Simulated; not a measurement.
The system is GdCoPb3, space group I4mm.

```
Gd Pb Co
1.0
    -2.46724    2.46724    5.44562
     2.46724   -2.46724    5.44562
     2.46724    2.46724   -5.44562
Gd Pb Co
1 3 1
Direct
  0.97010 0.97010 0.00000
  0.45176 0.45176 0.00000
  0.24556 0.74556 0.50000
  0.74556 0.24556 0.50000
  0.68502 0.68502 0.00000
```

Method: PBE with U = 6 eV on Gd f; plane-wave spin-polarised DFT, collinear, default PAW files, self-consistent single point. Settings: cutoff 420 eV, 12×12×12 k-mesh, Fermi-Dirac occupations, smearing width 0.1 eV, initial order ferro ++, supercell matrix ([1, 0, 0], [0, 1, 0], [0, 0, 1]), start orbitals atoms, starting moments 7 0 0 0 2 μB. The run is spin-polarised. Functional: PBE with U = 6 eV on Gd f. The 4f shell is half filled, so it carries no orbital moment to first order.

Question: What does the calculation give for the site moment?

By Hund's rule a half-filled 4f shell holds seven parallel spins, so Gd carries about 7 μB. The site moments add up to 6.96 μB, near the cell's 7.11 μB; the rest lies between the atoms. Symmetry leaves 4 kinds of site among the 5 atoms, and equivalent atoms carry values of equal size. Of the site moment by atom, the largest in size is 7.15 μB, on Gd1.

Site moment by atom:

```
atom  site moment (μB)
 Gd1              7.15
 Pb2              0.00
 Pb3              0.00
 Pb4              0.00
 Co5             -0.18
```

Run time: 5.1 min on 2 threads of Arm Neoverse V2, shared host (SCF, PBE+U, spin-polarised, GdCoPb3, 5 atoms, k-mesh 12×12×12, cutoff 420 eV).

[Logs and program files are shortened in this print: banners, set-up blocks, solver, clock and traceback lines can be left out without a mark of their own.]

[Logs are printed without paths, hosts, clocks, repeated set-up lines and the standing remarks that a program may print on its own settings, such as how far it seeks lower states.]

[Hosts, paths, dates, database ids (printed as entryN), source tags and the programs' standing remarks are cut or masked in the printed files.]

[Where a cell is said to come from a database of computed structures, the database is the Materials Project.]
